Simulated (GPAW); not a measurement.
**Mo L₃ ELNES/XANES of Mo on a W site in AlWO4 from DFT**

Aim: near-edge spectra at the defect, next to it and farther off in Mo on a W site in AlWO4.

Program: GPAW 26.7.0. Level of theory: X-ray absorption from dipole matrix elements to empty bands, plane-wave PAW LDA, without spin-orbit coupling. Results are calculated unless marked as measured.

## Step 1: The starting structure

The cell holds 24 atoms: 1 Mo, 3 W, 4 Al and 16 O. Cell: a = 6.343 Å, b = 6.643 Å, c = 7.277 Å, α = 117.2°, β = 115.8°, γ = 90.0°. It derives from AlWO4. Mo on a W site, neutral, in a 24-site supercell of AlWO4.

As a file:

```cif
data_structure
_symmetry_space_group_name_H-M 'P 1'
_symmetry_Int_Tables_number 1
_cell_length_a 6.3435
_cell_length_b 6.6435
_cell_length_c 7.2768
_cell_angle_alpha 117.160
_cell_angle_beta 115.841
_cell_angle_gamma 90.000
_cell_volume 237.87
loop_
_atom_site_label
_atom_site_type_symbol
_atom_site_fract_x
_atom_site_fract_y
_atom_site_fract_z
_atom_site_occupancy
Mo1 Mo 0.87829 0.87649 0.74342 1
W2 W 0.12500 0.12500 0.25000 1
W3 W 0.37500 0.37500 0.75000 1
W4 W 0.62545 0.62389 0.24578 1
Al5 Al 0.50000 0.00000 0.00000 1
Al6 Al 0.75000 0.25000 0.50000 1
Al7 Al 0.00000 0.50000 0.00000 1
Al8 Al 0.25000 0.75000 0.50000 1
O9 O 0.50000 0.71529 0.00000 1
O10 O 0.75132 0.96648 0.49863 1
O11 O 0.00216 0.21636 0.99886 1
O12 O 0.25000 0.46529 0.50000 1
O13 O 0.50000 0.28471 0.00000 1
O14 O 0.74969 0.53528 0.49600 1
O15 O 0.99344 0.78535 0.99915 1
O16 O 0.25000 0.03471 0.50000 1
O17 O 0.57832 0.87108 0.75168 1
O18 O 0.82330 0.12500 0.25000 1
O19 O 0.07330 0.37500 0.75000 1
O20 O 0.32330 0.62500 0.25000 1
O21 O 0.18135 0.87867 0.75118 1
O22 O 0.42670 0.12500 0.25000 1
O23 O 0.67670 0.37500 0.75000 1
O24 O 0.92670 0.62500 0.25000 1
```

## Step 2: Relaxation

The cell was built by hand, so its atoms are relaxed first: near-edge features follow bond lengths closely.

The input, relax.py:

```python
import numpy as np
from ase import Atoms
from ase.parallel import parprint, paropen
from gpaw import GPAW, PW, FermiDirac, Mixer, MixerDif, setup_paths
from ase.optimize import BFGS

atoms = Atoms('MoW3Al4O16',
    cell=[[6.34346862, 0, 0],
     [0, -6.64345056, 0],
     [-3.17173431, 3.32172528, -5.64432692]],
    scaled_positions=[[0.8782853, 0.8764863, 0.7434224],
     [0.125, 0.125, 0.25],
     [0.375, 0.375, 0.75],
     [0.6254477, 0.6238942, 0.2457787],
     [0.5, 0, 0],
     [0.75, 0.25, 0.5],
     [0, 0.5, 0],
     [0.25, 0.75, 0.5],
     [0.5, 0.7152926, 0],
     [0.7513205, 0.9664824, 0.4986264],
     [0.0021623, 0.2163619, 0.9988567],
     [0.25, 0.4652926, 0.5],
     [0.5, 0.2847074, 0],
     [0.7496853, 0.535277, 0.4960038],
     [0.9934356, 0.7853533, 0.9991489],
     [0.25, 0.0347074, 0.5],
     [0.5783247, 0.8710808, 0.7516847],
     [0.8232964, 0.125, 0.25],
     [0.0732963, 0.375, 0.75],
     [0.3232963, 0.625, 0.25],
     [0.181353, 0.8786658, 0.7511809],
     [0.4267036, 0.125, 0.25],
     [0.6767036, 0.375, 0.75],
     [0.9267036, 0.625, 0.25]],
    pbc=True)
atoms.calc = GPAW(legacy_gpaw=True, mode=PW(450, force_complex_dtype=True), xc='LDA', setups={},
    kpts={'size': (3, 3, 3), 'gamma': True}, occupations=FermiDirac(0.08),
    charge=0, mixer=Mixer(0.1, 5, 50), maxiter=150,
    convergence={'density': 0.0001, 'eigenstates': 1e-6}, txt='relax.txt')
steps = []
opt = BFGS(atoms, logfile='-')
opt.attach(lambda: steps.append([atoms.get_potential_energy(), float(np.linalg.norm(atoms.get_forces(), axis=1).max())]))
done = opt.run(fmax=0.06, steps=35)
out = dict(done=bool(done), steps=steps, frac=atoms.get_scaled_positions().tolist())
import json
with paropen('out.json', 'w') as f:
    json.dump(out, f)
```

Run with:

```console
OMP_NUM_THREADS=1 mpirun -n 4 gpaw python relax.py
```

Numbers of over 12 decimals in the logs are rounded to 6 here.

The program printed:

```text
Input parameters:
  convergence: {density: 0.0001,
                eigenstates: 1e-06}
  kpts: {gamma: True,
         size: (3, 3, 3)}
  maxiter: 150
  mixer: {backend: pulay,
          beta: 0.1,
          method: separate,
          nmaxold: 5,
          weight: 50}
  mode: {ecut: 450.000000,
         force_complex_dtype: True,
         name: pw}
  occupations: {fixmagmom: False,
                name: fermi-dirac,
[...]
Forces in eV/Ang:
[...]
22 O    -0.02526    0.00066   -0.00079
 23 O     0.02738    0.00506   -0.01191
Step     Time          Energy          fmax
BFGS:    0 02:24:10     -209.558058        1.141319
BFGS:    1 02:24:48     -209.710577        0.823461
BFGS:    2 02:25:31     -209.779387        0.680085
BFGS:    3 02:26:10     -209.810178        0.715879
[...]
BFGS:   17 02:34:23     -210.303945        0.068445
BFGS:   18 02:34:39     -210.304335        0.046576
[key lines of the parts left out:]
Converged after 4 iterations.
Dipole moment: (-1.026510, -0.148586, 0.743530) |e|*Ang
Free energy:   -210.304335
Fermi level: 7.97461
```

The job ended after 12 min (4 MPI ranks of AMD EPYC 7R43, shared host; peak memory 0.42 GiB).

In 18 steps the energy fell by 800 meV (energies extrapolated to zero smearing) and the largest force to 0.047 eV/Å. Atom 4 (W; the text counts from 1, the script from 0) is among those that moved most, by 0.13 Å.

## Step 3: Ground state of the crystal

A plain self-consistent run shows whether there is a gap, which decides the set-up of the core-hole run.

The input, scf.py:

```python
import numpy as np
from ase import Atoms
from ase.parallel import parprint, paropen
from gpaw import GPAW, PW, FermiDirac, Mixer, MixerDif, setup_paths
from gpaw.test import gen
setup_paths.insert(0, '.')
gen('Mo', name='nch2p', xcname='LDA', corehole=(2, 1, 0), write_xml=True)
from gpaw.mpi import world
world.barrier()

atoms = Atoms('MoW3Al4O16',
    cell=[[6.34346862, 0, 0],
     [0, -6.64345056, 0],
     [-3.17173431, 3.32172528, -5.64432692]],
    scaled_positions=[[0.8671812, 0.8670354, 0.7334287],
     [0.1333823, 0.1333112, 0.2649905],
     [0.3669629, 0.3665486, 0.7315573],
     [0.6350826, 0.6347434, 0.2689911],
     [0.5002153, 0.0001746, 0.9992867],
     [0.750529, 0.2496166, 0.4987676],
     [0.000455, 0.500018, 0.9988497],
     [0.2500927, 0.75063, 0.4994837],
     [0.501013, 0.6984623, 0.0002068],
     [0.7486384, 0.9682618, 0.4958291],
     [0.0013214, 0.2005727, 0.00116],
     [0.2511137, 0.4717264, 0.4996073],
     [0.5009143, 0.3027883, 0.0002648],
     [0.7480939, 0.5280134, 0.4958423],
     [0.0015035, 0.8017812, 0.0012024],
     [0.2504203, 0.0294746, 0.499556],
     [0.5772933, 0.8758721, 0.750015],
     [0.825429, 0.1247405, 0.2489923],
     [0.0755614, 0.3747706, 0.7486464],
     [0.3256152, 0.6250764, 0.2489912],
     [0.1739722, 0.875241, 0.7497849],
     [0.4252615, 0.1249189, 0.2489817],
     [0.6753463, 0.374744, 0.7488202],
     [0.9245048, 0.6249612, 0.2489071]],
    pbc=True)
atoms.calc = calc = GPAW(legacy_gpaw=True, mode=PW(450, force_complex_dtype=True), xc='LDA', setups={0: 'nch2p'},
    kpts={'size': (3, 3, 3), 'gamma': True}, occupations=FermiDirac(0.05),
    charge=0, mixer=Mixer(0.1, 5, 50), maxiter=150,
    convergence={'density': 0.0001, 'eigenstates': 1e-6}, txt='scf.txt')
energy = atoms.get_potential_energy() + calc.get_reference_energy()
ef = calc.get_fermi_level()
out = dict(energy=energy, fermi=ef, forces=atoms.get_forces().tolist())
parprint(f'all-electron energy {energy:.4f} eV, Fermi level {ef:.4f} eV')
ev = np.array([[calc.get_eigenvalues(k, s) for k in range(len(calc.get_ibz_k_points()))] for s in range(calc.get_number_of_spins())])
out['homo'], out['lumo'], out['counts'] = ev[ev < ef].max(), ev[ev > ef].min(), sorted(set((ev < ef).sum((0, 2)).tolist()))
out['filled'] = (ev[:, 0] < ef).sum(1).tolist()
import json
with paropen('out.json', 'w') as f:
    json.dump(out, f)
```

Run with:

```console
OMP_NUM_THREADS=1 mpirun -n 4 gpaw python scf.py
```

The program printed:

```text
Input parameters:
  convergence: {density: 0.0001,
                eigenstates: 1e-06}
  kpts: {gamma: True,
         size: (3, 3, 3)}
  maxiter: 150
  mixer: {backend: pulay,
          beta: 0.1,
          method: separate,
          nmaxold: 5,
          weight: 50}
  mode: {ecut: 450.000000,
         force_complex_dtype: True,
         name: pw}
  occupations: {fixmagmom: False,
                name: fermi-dirac,
                width: 0.05}
  setups: {0: nch2p}

Initialize ...

[... PAW data sets ...]

Reference energy: -1484328.346002  # eV

Spin-paired calculation

[... convergence settings ...]
Symmetries present (total): 1
  [... symmetry matrices ...]

27 k-points: 3 x 3 x 3 Monkhorst-Pack grid
14 k-points in the irreducible part of the Brillouin zone
       k-points in crystal coordinates                weights
   0:     0.00000000    0.00000000    0.00000000          1/27
   1:     0.00000000    0.00000000    0.33333333          2/27
   2:     0.00000000    0.33333333   -0.33333333          2/27
   3:     0.00000000    0.33333333    0.00000000          2/27
   4:     0.00000000    0.33333333    0.33333333          2/27
   5:     0.33333333   -0.33333333   -0.33333333          2/27
   6:     0.33333333   -0.33333333    0.00000000          2/27
   7:     0.33333333   -0.33333333    0.33333333          2/27
   8:     0.33333333    0.00000000   -0.33333333          2/27
   9:     0.33333333    0.00000000    0.00000000          2/27
          ...
  13:     0.33333333    0.33333333    0.33333333          2/27

Wave functions: Plane wave expansion
  Cutoff energy: 450.000 eV
  Number of coefficients (min, max): 5141, 5179
  Pulay-stress correction: 0.000000 eV/Ang^3 (de/decut=0.000000)
  Using FFTW library
  Wavefunction extrapolation:
    Improved wavefunction reuse through dual PAW basis

Occupation numbers: Fermi-Dirac:
  width: 0.0500  # eV

Eigensolver
   Davidson(niter=2)

Densities:
  Coarse grid: 32*35*36 grid
  Fine grid: 64*70*72 grid
  Total Charge: 0.000000

Density mixing:
  Method: separate
  Backend: pulay
  Linear mixing parameter: 0.1
  old densities: 5
  Width of damping distribution: 1.1
  Damping of long wavelength oscillations: 50

[... Hamiltonian set-up ...]
Number of atoms: 24
Number of atomic orbitals: 132
Number of bands in calculation: 103
Number of valence electrons: 164
Bands to converge: occupied

... initialized

Initializing position-dependent things.

Density initialized from atomic densities
Creating initial wave functions:
  103 bands from LCAO basis set

                 O       O
                  WO   O     O
               O       O  Al
                 O O    W    O
              O AlW Al O O
                       O
           AlO     O    Mo

Atomic positions and initial magnetic moments

Positions:
   0 Mo     3.174696   -3.323858   -4.139711    ( 0.0000,  0.0000,  0.0000)
   1 W      0.005627   -0.005421   -1.495693    ( 0.0000,  0.0000,  0.0000)
   2 W      0.007512   -0.005115   -4.129149    ( 0.0000,  0.0000,  0.0000)
   3 W      3.175458   -3.323372   -1.518274    ( 0.0000,  0.0000,  0.0000)
   4 Al     0.003628    3.318196   -5.640301    ( 0.0000,  0.0000,  0.0000)
   5 Al     3.178999   -0.001547   -2.815207    ( 0.0000,  0.0000,  0.0000)
   6 Al    -3.165200   -0.003941   -5.637834    ( 0.0000,  0.0000,  0.0000)
[...]
21 O      1.907929   -0.002844   -1.405334    ( 0.0000,  0.0000,  0.0000)
  22 O      1.908979   -0.002218   -4.226586    ( 0.0000,  0.0000,  0.0000)
  23 O      5.075100   -3.325098   -1.404913    ( 0.0000,  0.0000,  0.0000)

Unit cell:
           periodic     x           y           z      points  spacing
  1. axis:    yes    6.343469    0.000000    0.000000    32     0.1728
  2. axis:    yes    0.000000   -6.643451    0.000000    35     0.1636
  3. axis:    yes   -3.171734    3.321725   -5.644327    36     0.1568

  Lengths:   6.343469   6.643451   7.276825
  Angles:  117.160202 115.840531  90.000000

Effective grid spacing dv^(1/3) = 0.1807

iter:   1  -236.801308
iter:   2  -222.036959   -0.86  -0.87
iter:   3  -211.625473   -0.41  -0.99
iter:   4  -210.913132   -2.16  -1.35
iter:   5  -211.045478   -1.81  -1.37
iter:   6  -210.431466   -1.87  -1.59
iter:   7  -210.366641   -3.30  -2.08
iter:   8  -210.316361   -3.25  -2.20
iter:   9  -210.303087c  -3.28  -2.50
iter:  10  -210.302822c  -4.27  -3.03
iter:  11  -210.302442c  -4.86  -3.17
iter:  12  -210.302397c  -5.47  -3.20
iter:  13  -210.302422c  -6.00c -3.36
iter:  14  -210.302389c  -5.90  -3.50
iter:  15  -210.302387c  -6.68c -4.05c

Converged after 15 iterations.

Dipole moment: (-1.023193, -0.152730, 0.742908) |e|*Ang

Energy contributions relative to reference atoms: (reference = -1484328.346002)

Kinetic:        +82.468966
Potential:      -88.048173
External:        +0.000000
XC:            -203.256130
Entropy (-ST):   -0.000510
Local:           -1.466794
SIC:             +0.000000
--------------------------
Free energy:   -210.302642
Extrapolated:  -210.302387

Showing only first 2 kpts
 Kpt  Band  Eigenvalues  Occupancy
  0    80      6.95415    2.00000
  0    81      7.52374    1.99973
  0    82      8.26559    0.00534
  0    83      9.27261    0.00000

  1    80      7.19844    2.00000
  1    81      7.52376    1.99973
  1    82      8.32517    0.00163
  1    83      9.04878    0.00000

Fermi level: 7.96948

Gap: 0.660 eV
Transition (v -> c):
  (s=0, k=4, n=81, [0.00, 0.33, 0.33]) -> (s=0, k=0, n=82, [0.00, 0.00, 0.00])
Direct/indirect transitions are different
Direct gap: 0.742 eV
Transition at: (s=0, k=0, n=81, [0.00, 0.00, 0.00])

Forces in eV/Ang:
  0 Mo    0.00791   -0.00087   -0.02273
  1 W     0.00066    0.01131   -0.05642
  2 W    -0.01219    0.00824    0.04042
  3 W     0.00562   -0.00419    0.06491
  4 Al    0.00755    0.00284   -0.02406
  5 Al   -0.01145    0.00513   -0.02833
  6 Al   -0.00876    0.00255   -0.01649
[...]
21 O    -0.00693    0.00373    0.00001
 22 O    -0.02323   -0.00067    0.00083
 23 O     0.02004    0.00189   -0.01185
Scalar-relativistic atomic LDA calculation for Mo (Molybdenum, Z=42)
Core hole in 2p state (2p occupation: 6.0)
750 radial gridpoints.
|------------------------------------------------|
|------------------------------------------------|
[... the atom generator's iteration count ...]

Energy contributions:
-------------------------
Kinetic:    +4165.433536
XC:          -119.190488
Potential:  -8089.396636
-------------------------
Total:      -4043.153588

state      eigenvalue         ekin         rmax
-----------------------------------------------
1s^2.0 :  -726.903549   921.819729        0.023
2s^2.0 :  -102.713558   186.491318        0.130
2p^6.0 :   -91.946581   179.776363        0.104
3s^2.0 :   -17.462235    49.159395        0.384
3p^6.0 :   -13.925054    45.538697        0.377
3d^10.0:    -8.133190    40.156221        0.322
4s^2.0 :    -2.366080    11.169755        0.987
4p^6.0 :    -1.418343     8.974676        1.069
4d^5.0 :    -0.144545     3.941302        1.389
5s^1.0 :    -0.158732     1.146001        2.925
5p^0.0 :    -0.042684     0.511028        4.040
-----------------------------------------------
(units: Bohr and Hartree)

Generating PAW setup
Kinetic energy of the core from tauc = 4148.175022423026
Cutoffs:
rc(s)=2.340
rc(p)=2.450
rc(d)=2.450
rc(vbar)=2.340
rc(comp)=2.270
rc(nct)=2.450

Kinetic energy of the core states: 4068.393457
Charge: 0.0
Core electrons: 28.0
Valence electrons: 14.0
Pseudo-core charge: 0.000408
Shape function alpha=1.941
Pseudo-electron charge 7.312429
state    eigenvalue         norm
--------------------------------
4s(2) :    -2.366080     0.495578
5s(1) :    -0.158732     0.977403
4p(6) :    -1.418343     0.336432
5p(0) :    -0.042684     0.983393
4d(5) :    -0.144545     0.664974
*d    :     0.855455
--------------------------------

Diagonalizing with gridspacing h=0.050

state   all-electron     PAW
-------------------------------
4s:      -2.366080    -2.366752
4p:      -1.418343    -1.419647
4d:      -0.144545    -0.146057
*f:                    0.066505
-------------------------------
all-electron energy -1484538.6484 eV, Fermi level 7.9695 eV
```

It took 78 s on 4 MPI ranks; peak memory 0.39 GiB; 5.2 min of CPU time.

The mesh shows a gap of 0.66 eV. The excited electron is kept all the same, which keeps the cell neutral.

## Step 4: Reference energy of the cell

The photon energy needs a difference of total energies, so the cell and mesh of the coming hole run are first run without a hole.

Changes to scf.py since step 3:

```diff
@@ -40,3 +40,3 @@
 atoms.calc = calc = GPAW(legacy_gpaw=True, mode=PW(450, force_complex_dtype=True), xc='LDA', setups={0: 'nch2p'},
-    kpts={'size': (3, 3, 3), 'gamma': True}, occupations=FermiDirac(0.05),
+    kpts={'size': (2, 2, 2), 'gamma': True}, occupations=FermiDirac(0.02),
     charge=0, mixer=Mixer(0.1, 5, 50), maxiter=150,
```

The program printed:

```text
Input parameters:
  convergence: {density: 0.0001,
                eigenstates: 1e-06}
  kpts: {gamma: True,
         size: (2, 2, 2)}
  maxiter: 150
  mixer: {backend: pulay,
          beta: 0.1,
          method: separate,
          nmaxold: 5,
          weight: 50}
  mode: {ecut: 450.000000,
         force_complex_dtype: True,
         name: pw}
  occupations: {fixmagmom: False,
                name: fermi-dirac,
[...]
5s(1) :    -0.158732     0.977403
4p(6) :    -1.418343     0.336432
5p(0) :    -0.042684     0.983393
4d(5) :    -0.144545     0.664974
*d    :     0.855455
--------------------------------

Diagonalizing with gridspacing h=0.050

state   all-electron     PAW
-------------------------------
4s:      -2.366080    -2.366752
4p:      -1.418343    -1.419647
4d:      -0.144545    -0.146057
*f:                    0.066505
-------------------------------
all-electron energy -1484538.4926 eV, Fermi level 7.9465 eV
[key lines of the parts left out:]
Converged after 15 iterations.
Dipole moment: (-1.020805, -0.154238, 0.742885) |e|*Ang
Free energy:   -210.146584
Fermi level: 7.94653
```

Wall time 52 s (4 MPI ranks); peak memory 0.37 GiB.

Reference energy: -1484538.493 eV with the cores included.

(Part 1 of 3 ends here.)

[Banner, clock and machine lines of the logs are left out without a mark of their own.]

[Logs are printed without paths, hosts, clocks, repeated set-up lines and the standing remarks that a program may print on its own settings, such as how far it seeks lower states.]

[Hosts, paths, dates, database ids (printed as entryN), source tags and the programs' standing remarks are cut or masked in the printed files.]

[Lists of maxima count a maximum above −3 eV only where it reaches 4 % of the highest in the window and stands out from its surroundings by 2 % of it (1.5 % where it reaches 55 %); shoulders and weaker maxima are passed over, and of the rest the first, up to two pre-edge ones and the few strongest are named.]
